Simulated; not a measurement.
**ScF3 (Pm-3m):H_i (+1), local modes and isotope shifts**

Which modes are local to H_i in ScF3 (Pm-3m), and how do they shift with mass?

Program: an electronic-structure code. Level of theory: plane-wave PAW DFT, LDA; finite-displacement force constants among the atoms nearest to a defect, the others at rest. Results are calculated unless marked as measured.

## (1) The starting structure

The cell holds 49 atoms: 12 Sc, 36 F and 1 H. Cell: a = 8.884 Å, b = 8.884 Å, c = 11.238 Å, α = 71.6°, β = 71.6°, γ = 66.4°. It derives from ScF3 (space group Pm-3m). Nearest the centre at fractional (0.500, 0.250, 0.500): F14 at 1.00 Å, Sc28 at 1.17 Å, H49 at 1.51 Å, F46 at 2.05 Å, F34 at 2.18 Å, F36 at 2.19 Å, F43 at 2.32 Å, Sc5 at 2.99 Å. The cell carries charge +1.

The cell's shortest repeat is 8.9 Å.

## (2) Vibrational modes, charge +1

Displacing only the atoms next to the defect is far cheaper than the whole cell and serves for modes that stay there; each atom costs up to six self-consistent solves.

The 14 atoms nearest to the defect's light atom are displaced in turn, the others stay at rest.

The choice cuts a shell of neighbours at 3.59 Å, so modes on the outermost atoms depend on the cut, which can also split degenerate modes.

phon.qp1.n14/input.yaml reads:

```yaml
crystal:
  lattice:
    - [-2.80940476, 4.86603183, 6.88161697]
    - [5.61880952, 5.0e-08, 6.881617]
    - [5.61880952, 9.73206357, -7.0e-08]
  atoms:
    - { symbol: Sc, position: [-0.00457480412, 0.00145347679, 0.00052867017] }
    - { symbol: Sc, position: [0.00028627294, 0.33646316679, 0.16303712032] }
    - { symbol: Sc, position: [0.00493538742, 0.66417880357, 0.33292953313] }
    - { symbol: Sc, position: [0.49670071418, 0.16617928506, 0.08525609449] }
    - { symbol: Sc, position: [0.50029898931, 0.50078837655, 0.24949975803] }
    - { symbol: Sc, position: [0.50837689329, 0.82957060961, 0.41656590033] }
    - { symbol: F, position: [-0.00553785336, 0.16791855011, 0.08498793588] }
    - { symbol: F, position: [0.00130321206, 0.50162265042, 0.24824335294] }
    - { symbol: F, position: [0.00396536862, 0.83513174436, 0.41482761545] }
    - { symbol: F, position: [0.49898155816, 0.32953231762, 0.17313243278] }
    - { symbol: F, position: [0.50114291613, 0.65912698593, 0.34071240418] }
    - { symbol: F, position: [0.49603401515, 0.99977099789, 0.00152825365] }
    - { symbol: F, position: [0.49569080197, -0.00228099842, 0.2520056436] }
    - { symbol: F, position: [0.54908527902, 0.31036059742, 0.41514479406] }
    - { symbol: F, position: [0.47517108575, 0.67247450594, 0.09202433971] }
    - { symbol: F, position: [0.9894004333, 0.17183554189, 0.33454445448] }
    - { symbol: F, position: [1.00607995805, 0.49980515472, -0.00479281352] }
    - { symbol: F, position: [1.01823574083, 0.82642294597, 0.16372069893] }
    - { symbol: F, position: [0.24760086841, 0.24544526013, 0.13157978542] }
    - { symbol: F, position: [0.25445240403, 0.55932052365, 0.31684685371] }
    - { symbol: F, position: [0.25549329111, 0.91470418776, 0.46461033379] }
    - { symbol: F, position: [0.74594035358, 0.08301779099, 0.0446148382] }
    - { symbol: F, position: [0.74855597927, 0.42529285532, 0.20376558934] }
    - { symbol: F, position: [0.75484117336, 0.76027129864, 0.36923868925] }
    - { symbol: Sc, position: [0.01305928446, -0.00263269233, 0.49634299898] }
    - { symbol: Sc, position: [-0.02354588882, 0.34096528048, 0.67019679712] }
    - { symbol: Sc, position: [-0.01268437414, 0.67345591835, 0.83216172587] }
    - { symbol: Sc, position: [0.46879418243, 0.16443425077, 0.60060985454] }
    - { symbol: Sc, position: [0.48303419175, 0.50517217839, 0.75387139774] }
    - { symbol: Sc, position: [0.49152770194, 0.83122164795, 0.92330407748] }
    - { symbol: F, position: [-0.01046037805, 0.1692784206, 0.58372598557] }
    - { symbol: F, position: [-0.0136297856, 0.50698114551, 0.74792345439] }
    - { symbol: F, position: [-0.00740432112, 0.83765511182, 0.91489915421] }
    - { symbol: F, position: [0.48502460225, 0.33564263366, 0.66629839368] }
    - { symbol: F, position: [0.48700597271, 0.66812098197, 0.83802911411] }
    - { symbol: F, position: [0.49860788875, 1.00447938569, 0.50117771933] }
    - { symbol: F, position: [0.512698904, -0.00784930731, 0.75047678918] }
    - { symbol: F, position: [0.48123981245, 0.3380344723, 0.92037885731] }
    - { symbol: F, position: [0.50621955543, 0.66675298846, 0.58474200362] }
    - { symbol: F, position: [0.99314144818, 0.1708703239, 0.83383885001] }
    - { symbol: F, position: [0.97929699586, 0.50543533569, 0.50280522694] }
    - { symbol: F, position: [0.96623, 0.84904271329, 0.66670669457] }
    - { symbol: F, position: [0.23192463927, 0.25753713086, 0.61975442542] }
    - { symbol: F, position: [0.23651903689, 0.59755992951, 0.77688225306] }
    - { symbol: F, position: [0.24526592113, 0.93037804265, 0.94772838742] }
    - { symbol: F, position: [0.7433469376, 0.11194737546, 0.51640008436] }
    - { symbol: F, position: [0.7317493224, 0.40917219386, 0.71498112424] }
    - { symbol: F, position: [0.73954055751, 0.73907794521, 0.88752406297] }
    - { symbol: H, position: [0.68575112544, 0.21357420807, 0.44343810027] }
  host:
    repeats: [1, 1, 2]
    atoms:
      - { symbol: Sc, position: [0.0, 0.0, 0.0] }
      - { symbol: Sc, position: [0.0, 0.33333333, 0.33333333] }
      # ... 22 more atoms of the perfect host
total_charge: 1
basis:
  ecutwfc: 420
  xc_grid: 2
hamiltonian:
  xc: lda
kpoints:
  mp_grid: { grid: [1, 1, 1] }
scf:
  occupations: { method: fermi_dirac, width: 0.01 }
  max_iter: 100
output: {}
checkpoint:
  read: "../qp1.relax_smeared.run"
  write: "../phon.qp1.n14.run"
  compress: false
  write_wavefunctions: false
  write_every: 100000
phonons:
  supercell: [1, 1, 1]
  displaced_sites: [4, 8, 9, 10, 13, 15, 22, 24, 27, 30, 33, 35, 45, 48]
```

Run with:

```
> dft run input.yaml --threads 4 --pin off --max-ram 7536MiB --backend cpu --events-out ev --progress --plain --runs-dir out
```

Numbers of over 12 decimals in the logs are rounded to 6 here.

What it wrote:

```text
[... repeated set-up lines and file paths are left out, and long positions are rounded to six places ...]
Engine: dft, x86_64-unknown-linux-gnu
Pseudopotentials: kind: paw
Pseudopotential: Sc, paw, valence charge 11, recommended cutoff 420 eV (normal), Sc.paw
Pseudopotential: F, paw, valence charge 7, recommended cutoff 420 eV (normal), F.paw
Pseudopotential: H, paw, valence charge 1, recommended cutoff 420 eV (normal), H.paw
Functional definition: SPW92
  exchange = slater_x
  correlation = pw_c
Crystal: 49 atoms, lattice volume = 752.610 Å³
Basis set: ecut = 420 eV, 14745 PW (Γ), exchange–correlation on 120×120×160 points (8 copies of the dense FFT grid, shifted against one another)
Bands: 241, of which v1, the nominal top of the filled ones, is band 192 counted from 1 (191 counted from 0)
Symmetry: 1 space group operations
k-points: 1
Non-local potential: Sc, projectors of the file, l = 0: 3, l = 1: 2, l = 2: 3, l = 3: 1
Non-local potential: F, projectors of the file, l = 0: 2, l = 1: 2, l = 2: 1
Non-local potential: H, projectors of the file, l = 0: 2, l = 1: 1
PAW form: soft (Blöchl's): semilocal exchange-correlation on the pseudo side does not see the compensation charge
PAW frozen core: Sc, regenerated for the run's functional, and the local potential with it (the file was generated under x = pbe(κ = 0.804, μ = 0.219515), c = pbe(β = 0.066725))
PAW frozen core: F, regenerated for the run's functional, and the local potential with it (the file was generated under x = pbe(κ = 0.804, μ = 0.219515), c = pbe(β = 0.066725))
PAW one-centre angular grid: Sc, 590 points (default); XC on 64 Gauss nodes
PAW one-centre angular grid: F, 110 points (default); XC on 64 Gauss nodes
PAW one-centre angular grid: H, 110 points (default); XC on 64 Gauss nodes
Initial density: read from a saved state, or passed on in memory by an earlier SCF of this step, an earlier step, the calling program or the single point that the run made first
Stability of the state it starts from, as read at its close in the unpolarized treatment: not read negative (Ritz values of 1 − χ₀K, real part plus size of imaginary part, from 1.1 to 1.6, by its mixing steps under no symmetry)
Initial wavefunctions: those read from a saved state, or passed on in memory by an earlier step or the calling program
Functional: x = slater, c = lda
iter 1 solved again at ethr=5.63e-12 eV; its pass at ethr=3.10e-3 eV (dr2=2.16e-8 eV) is discarded
SCF iter   1: F=—  HF=-53752.118397 eV  |F-HF|=—  |Δ(HF+E_count)|=         —  Δρ=2.03e-6  dr2=2.15e-8  ethr=5.63e-12  ⟨swp⟩=3.0  Hψ=682  notcnv=0
preconditioner: auto → Resta (q_TF=auto, 2.439 Å⁻¹)  ε∞=3.2  [insulator: Δε(μ)=6.311 eV  Ē_g=17.261 eV  σ=0.010 eV  W_gap=1.00  n_scr=198 (ndim 8)  ℏωp=25.7 eV  f_vac=0.282  D(μ)=0.00/eV (n_scr^D=0)  ε∞_Penn≈3.2]
SCF iter   2: F=—  HF=-53752.118397 eV  |F-HF|=—  |Δ(HF+E_count)|=   2.92e-9  Δρ=6.29e-7  dr2=3.68e-9  ethr=5.59e-12  ⟨swp⟩=2.0  Hψ=358  notcnv=0
SCF iter   3: F=—  HF=-53752.118397 eV  |F-HF|=—  |Δ(HF+E_count)|=  4.29e-10  Δρ=3.19e-7  dr2=1.61e-9  ethr=1.00e-12  ⟨swp⟩=2.0  Hψ=365  notcnv=0
SCF iter   4: F=—  HF=-53752.118397 eV  |F-HF|=—  |Δ(HF+E_count)|=  8.08e-10  Δρ=3.64e-7  dr2=7.79e-10  ethr=1.00e-12  ⟨swp⟩=2.0  Hψ=322  notcnv=0
SCF iter   5: F=-53752.118397 eV  HF=-53752.118397 eV  |F-HF|=1.46e-11  |Δ(HF+E_count)|=    0.00e0  Δρ=7.98e-8  dr2=4.80e-11  ethr=1.00e-12  ⟨swp⟩=4.0  Hψ=869  notcnv=0
SCF 1 converged in 5 iterations: F = -53752.118397 eV  dr2 = 4.80e-11
[...]
SCF 2 converged in 9 iterations: F = -53752.118369 eV  dr2 = 1.75e-12
[...]
SCF 3 converged in 4 iterations: F = -53752.118366 eV  dr2 = 4.72e-12
[...]
SCF 4 converged in 8 iterations: F = -53752.118384 eV  dr2 = 3.11e-12
[...]
SCF 5 converged in 4 iterations: F = -53752.118381 eV  dr2 = 3.98e-12
[...]
SCF 10 converged in 10 iterations: F = -53752.118332 eV  dr2 = 1.57e-12
[...]
SCF 11 converged in 5 iterations: F = -53752.118331 eV  dr2 = 2.10e-12
[...]
SCF 12 converged in 10 iterations: F = -53752.118336 eV  dr2 = 1.21e-12
[...]
SCF 13 converged in 4 iterations: F = -53752.118332 eV  dr2 = 5.46e-12
[...]
SCF 14 converged in 10 iterations: F = -53752.118326 eV  dr2 = 7.69e-13
[...]
SCF 81 converged in 5 iterations: F = -53752.118365 eV  dr2 = 1.52e-12
[...]
SCF 82 converged in 8 iterations: F = -53752.118384 eV  dr2 = 3.04e-12
[...]
SCF 83 converged in 4 iterations: F = -53752.118384 eV  dr2 = 4.14e-12
[...]
SCF 84 converged in 8 iterations: F = -53752.118376 eV  dr2 = 3.92e-12
[...]
SCF 85 converged in 4 iterations: F = -53752.118378 eV  dr2 = 4.92e-12
SCF converged after 5 iterations
Free energy (F): -53752.118397 eV
Harris-Foulkes:  -53752.118397 eV  (|F-HF|=1.46e-11)
Internal energy: -53752.118397 eV  (E = F + TS)
E sigma→0 (E₀):  -53752.118397 eV
Fermi energy:    2.783158 eV
--- Per-component energies (eV) ---
  E_band       = -4681.865239
  E_kinetic    = 10542.269957
  E_local      = -40049.645974  (includes V_loc(G=0)·N_el)
  E_nonlocal   = 3691.978144
  E_hartree    = 15054.299687
  E_xc         = -4056.345548
  E_vxc        = -5191.993273  (∫ρ·V_xc dr)
  E_paw        = -17650.031632  (= ΣΔE_a)
  E_vpaw       = -3783.145544  (= ΣTr[D̂ρ^β])
  E_aug_tail   = 0.072393  (compensation charges beyond the density's cutoff)
  E_ewald      = -21292.451558
  E_core_change = 7.736135  (= ΣΔE_core)
  E_smearing   = -0.000000  (= −TS)
  E_closure    = 0.000000  (closes the sum)
  E_deformation_potential = 10.973350  (in the stress; not in F)
  Σ components = -53752.118397   (vs F -53752.118397, Δ=0.00e0)
--- Forces (eV/Å), atoms counted from 1 ---
  atom   1  Sc    -0.00011065     0.00028962     0.00020884
  atom   2  Sc     0.00021201    -0.00057135     0.00044106
  [... 2 atoms left out ...]
  atom   5  Sc    -0.00021045     0.00006873    -0.00033063
  [... 8 atoms left out ...]
  atom  14  F      0.00023251     0.00139322    -0.00083458
  [... 5 atoms left out ...]
  atom  20  F      0.00095539     0.00000239    -0.00074938
  [... 7 atoms left out ...]
  atom  28  Sc    -0.00039385    -0.00031087     0.00134262
  [... 5 atoms left out ...]
  atom  34  F     -0.00037786    -0.00004418     0.00012450
  [... 1 atom left out ...]
  atom  36  F     -0.00032841     0.00033002     0.00054834
  atom  37  F      0.00035898    -0.00041760    -0.00021618
  [... 5 atoms left out ...]
  atom  43  F     -0.00100454     0.00047871     0.00061904
  [... 2 atoms left out ...]
  atom  46  F      0.00081155     0.00107750    -0.00164862
  [... 2 atoms left out ...]
  atom  49  H     -0.00014017    -0.00356752     0.00185598
  max |Σ_I F_I| component: 5.68e-7 eV/Å
--- Band table (eV) ---
  k-point 0: bands = ["-46.0800", "-45.6746", "-45.6656", "-45.5243", [... 233 left out ...] "8.8156", "8.9552", "9.0488", "9.0708"]
--- Phonons: 84 displaced members + reference (amplitude 0.0025 Å, Σ member SCF iterations 563) ---
  symmetry images taken by strict's conditions (phonons.symmetry_images: auto; settled by no image being taken that strict refuses)
  force constants formed among 14 of 49 sites (Sc 4, F 8, F 9, F 10, F 13, F 15, F 22, Sc 24, Sc 27, F 30, F 33, F 35, F 45, H 48); the other 35 at rest. The modes move the named sites alone.
  the frequencies, the zero-point energy and the sums are of the block with the acoustic sum rule laid on its rows. Row sums over every site: 1.5e-4 eV/Å² at the most
  transpose residual: 2.8e-4 eV/Å²
  largest component of a force at the reference: 3.6e-3 eV/Å on a named site, 1.4e-3 eV/Å on a site at rest
  frequencies among the named sites at Γ of the cell (cm⁻¹): 91.02 99.10 111.33 119.93 129.19 137.16 142.77 149.03 152.57 152.92 154.85 160.40 163.81 175.02 176.39 179.52 186.79 189.68 194.52 249.02 263.66 275.70 283.33 286.25 307.36 326.30 336.45 348.12 [...]
  unstable modes among the named sites: 0
  frequencies as built, with no sum rule (cm⁻¹): 91.02 99.10 111.33 119.93 129.19 137.16 142.77 149.03 152.58 152.92 154.85 160.41 163.81 175.02 176.39 179.52 186.79 189.68 194.52 249.02 263.66 275.70 283.33 286.25 307.36 326.30 336.45 348.12 364.36 390.55 [...]
  zero-point energy: 0.945651 eV/cell   skipped modes (ω ≤ 0): 0
  not written: the harmonic force-constant file, the file of eigenvectors (these modes' are written with the force constants), the density of states and the dispersion, which are of every site
```

It took 2.1 min on 4 threads of Intel Xeon 6975P-C (Granite Rapids), shared host; peak memory 0.95 GiB.

Reading the cycles: dr2 is the Hartree energy of the density residual (eV), the measure of convergence; HF is the Harris–Foulkes estimate of the energy, which meets the free energy F at convergence.

Frequencies (cm⁻¹): 91, 99, 111, 120, 129, 137, 143, 149, 153, 153, 155, 160, 164, 175, 176, 180, 187, 190, 195, 249, 264, 276, 283, 286, 307, 326, 336, 348, 364, 391, 476, 494, 513, 519, 532, 542, 569, 574, 628, 951, 1257, 1904.

The highest modes, neighbours within 0.3 cm⁻¹ together, with the atoms that hold the largest share of the mass-weighted motion:

| mode (cm⁻¹) | modes | mostly on | share |
| --- | --- | --- | --- |
| 1904 | 1 | H49 | 0.95 |
| 1257 | 1 | H49 | 0.96 |
| 951 | 1 | H49 | 0.95 |
| 628 | 1 | 3 F atoms | 0.87 |
| 574 | 1 | 5 F atoms | 0.90 |
| 569 | 1 | 6 F atoms | 0.92 |
| 542 | 1 | 7 F atoms | 0.84 |
| 532 | 1 | F34 | 0.73 |
| 519 | 1 | 6 F atoms | 0.79 |
| 513 | 1 | 5 F atoms | 0.79 |
| 494 | 1 | 5 F atoms | 0.72 |
| 476 | 1 | 6 F atoms | 0.85 |

Displacements in the mode at 1904 cm⁻¹, the longest set to 1:

| atom | x | y | z |
| --- | --- | --- | --- |
| H49 | 0.00 | 0.82 | -0.57 |
| F46 | 0.01 | -0.05 | 0.02 |

The same force constants with one atom's mass changed (harmonic; one of equivalent atoms and modes; a selection: the three modes with most weight on each atom were tried, and rows pass where the shift fits the atom's share). 0.113 u is the muon, whose zero-point motion makes the harmonic value poor.

| atom | mass (u) | new mass (u) | mode (cm⁻¹) | with the new mass (cm⁻¹) | old over new |
| --- | --- | --- | --- | --- | --- |
| H49 | 1.008 | 0.113 | 1904 | 5548 | 0.343 |
| H49 | 1.008 | 0.113 | 1257 | 3679 | 0.342 |
| H49 | 1.008 | 0.113 | 951 | 2779 | 0.342 |
| H49 | 1.008 | 2.014 | 1904 | 1384 | 1.376 |
| H49 | 1.008 | 2.014 | 1257 | 910 | 1.382 |
| H49 | 1.008 | 2.014 | 951 | 689 | 1.381 |
| H49 | 1.008 | 3.016 | 1904 | 1163 | 1.637 |
| H49 | 1.008 | 3.016 | 1257 | 762 | 1.649 |
| H49 | 1.008 | 3.016 | 951 | 578 | 1.645 |

## (3) Fewer atoms displaced

How many atoms must move for the mode to settle, and what does each cost?

The input phon.qp1.n1/input.yaml has the atoms of phon.qp1.n14/input.yaml; these sections differ:

```yaml
checkpoint:
  read: "../qp1.relax_smeared.run"
  write: "../phon.qp1.n1.run"
  compress: false
  write_wavefunctions: false
  write_every: 100000
phonons:
  supercell: [1, 1, 1]
  displaced_sites: [48]
```

What it wrote:

```text
[...]
Crystal: 49 atoms, lattice volume = 752.610 Å³
Basis set: ecut = 420 eV, 14745 PW (Γ), exchange–correlation on 120×120×160 points (8 copies of the dense FFT grid, shifted against one another)
Bands: 241, of which v1, the nominal top of the filled ones, is band 192 counted from 1 (191 counted from 0)
Symmetry: 1 space group operations
k-points: 1
[...]
--- Band table (eV) ---
[...]
force constants formed among 1 of 49 sites (H 48); the other 48 at rest. The modes move the named sites alone.
[...]
transpose residual: 1.2e-4 eV/Å²
[...]
frequencies among the named sites at Γ of the cell (cm⁻¹): 929.59 1231.16 1855.67
  unstable modes among the named sites: 0
  frequencies as built, with no sum rule (cm⁻¹): 929.59 1231.15 1855.67
  zero-point energy: 0.248986 eV/cell   skipped modes (ω ≤ 0): 0
[...]
[key lines of the parts left out:]
SCF converged after 5 iterations
Free energy (F): -53752.118397 eV
Fermi energy:    2.783158 eV
```

Run time: 11 s. Hardware: 4 threads; peak memory 0.92 GiB.

The three highest modes against the number of displaced atoms:

| atoms | modes (cm⁻¹) | time |
| --- | --- | --- |
| 1 | 1856, 1231, 930 | 11 s |
| 2 | 1897, 1243, 941 | 21 s |
| 4 | 1902, 1250, 951 | 40 s |
| 8 | 1902, 1251, 951 | 75 s |
| 14 | 1904, 1257, 951 | 2.1 min |

## (4) Results

```json
{
 "atoms displaced": "14",
 "highest modes": "1904, 1257, 951, 628 cm⁻¹",
 "highest mode lies on": "H49, share 0.95"
}
```

What this shows: The highest mode among the displaced atoms lies at 1904 cm⁻¹, with a share of 0.95 on H49. More than 3 % above the host's highest zone-centre mode (690 cm⁻¹, from a linear-response run of the host's unit cell, which may be at another functional or a lower cutoff, so it is good to some per cent) lie 1904 cm⁻¹ (H49), 1257 cm⁻¹ (H49), 951 cm⁻¹ (H49). A mode above the host's spectrum can't spread into the crystal, and holding atoms can only lower the highest mode, so that one is local unless the host has higher modes off the zone centre. In the relaxed cell the nearest neighbours of H49 are F46 at 1.08 Å, F14 at 1.25 Å and Sc28 at 2.25 Å. Deuterium moves the 1904 cm⁻¹ mode to 1384 cm⁻¹, a ratio of 1.376 against √2 = 1.414 for a hydrogen on a fixed wall. These values are harmonic: anharmonicity lowers a free stretch of hydrogen by some per cent, and for hydrogen in a short hydrogen bond or a bridge it is much larger. The highest mode is within 1 % of its last value from 2 atoms on, at 21 s against 2.1 min. Limits: harmonic modes at zero temperature, the far atoms held, one cell of 49 atoms sampled at the zone centre, and LDA's own bond lengths, which move frequencies by a few per cent.

[Logs are printed without paths, hosts, clocks, repeated set-up lines and the standing remarks that a program may print on its own settings, such as how far it seeks lower states.]

[Hosts, paths, dates, database ids (printed as entryN), source tags and the programs' standing remarks are cut or masked in the printed files.]

[For some hosts the program warned that the k-mesh of the response run may be too coarse for force constants and the static dielectric constant; such warnings are not shown here.]
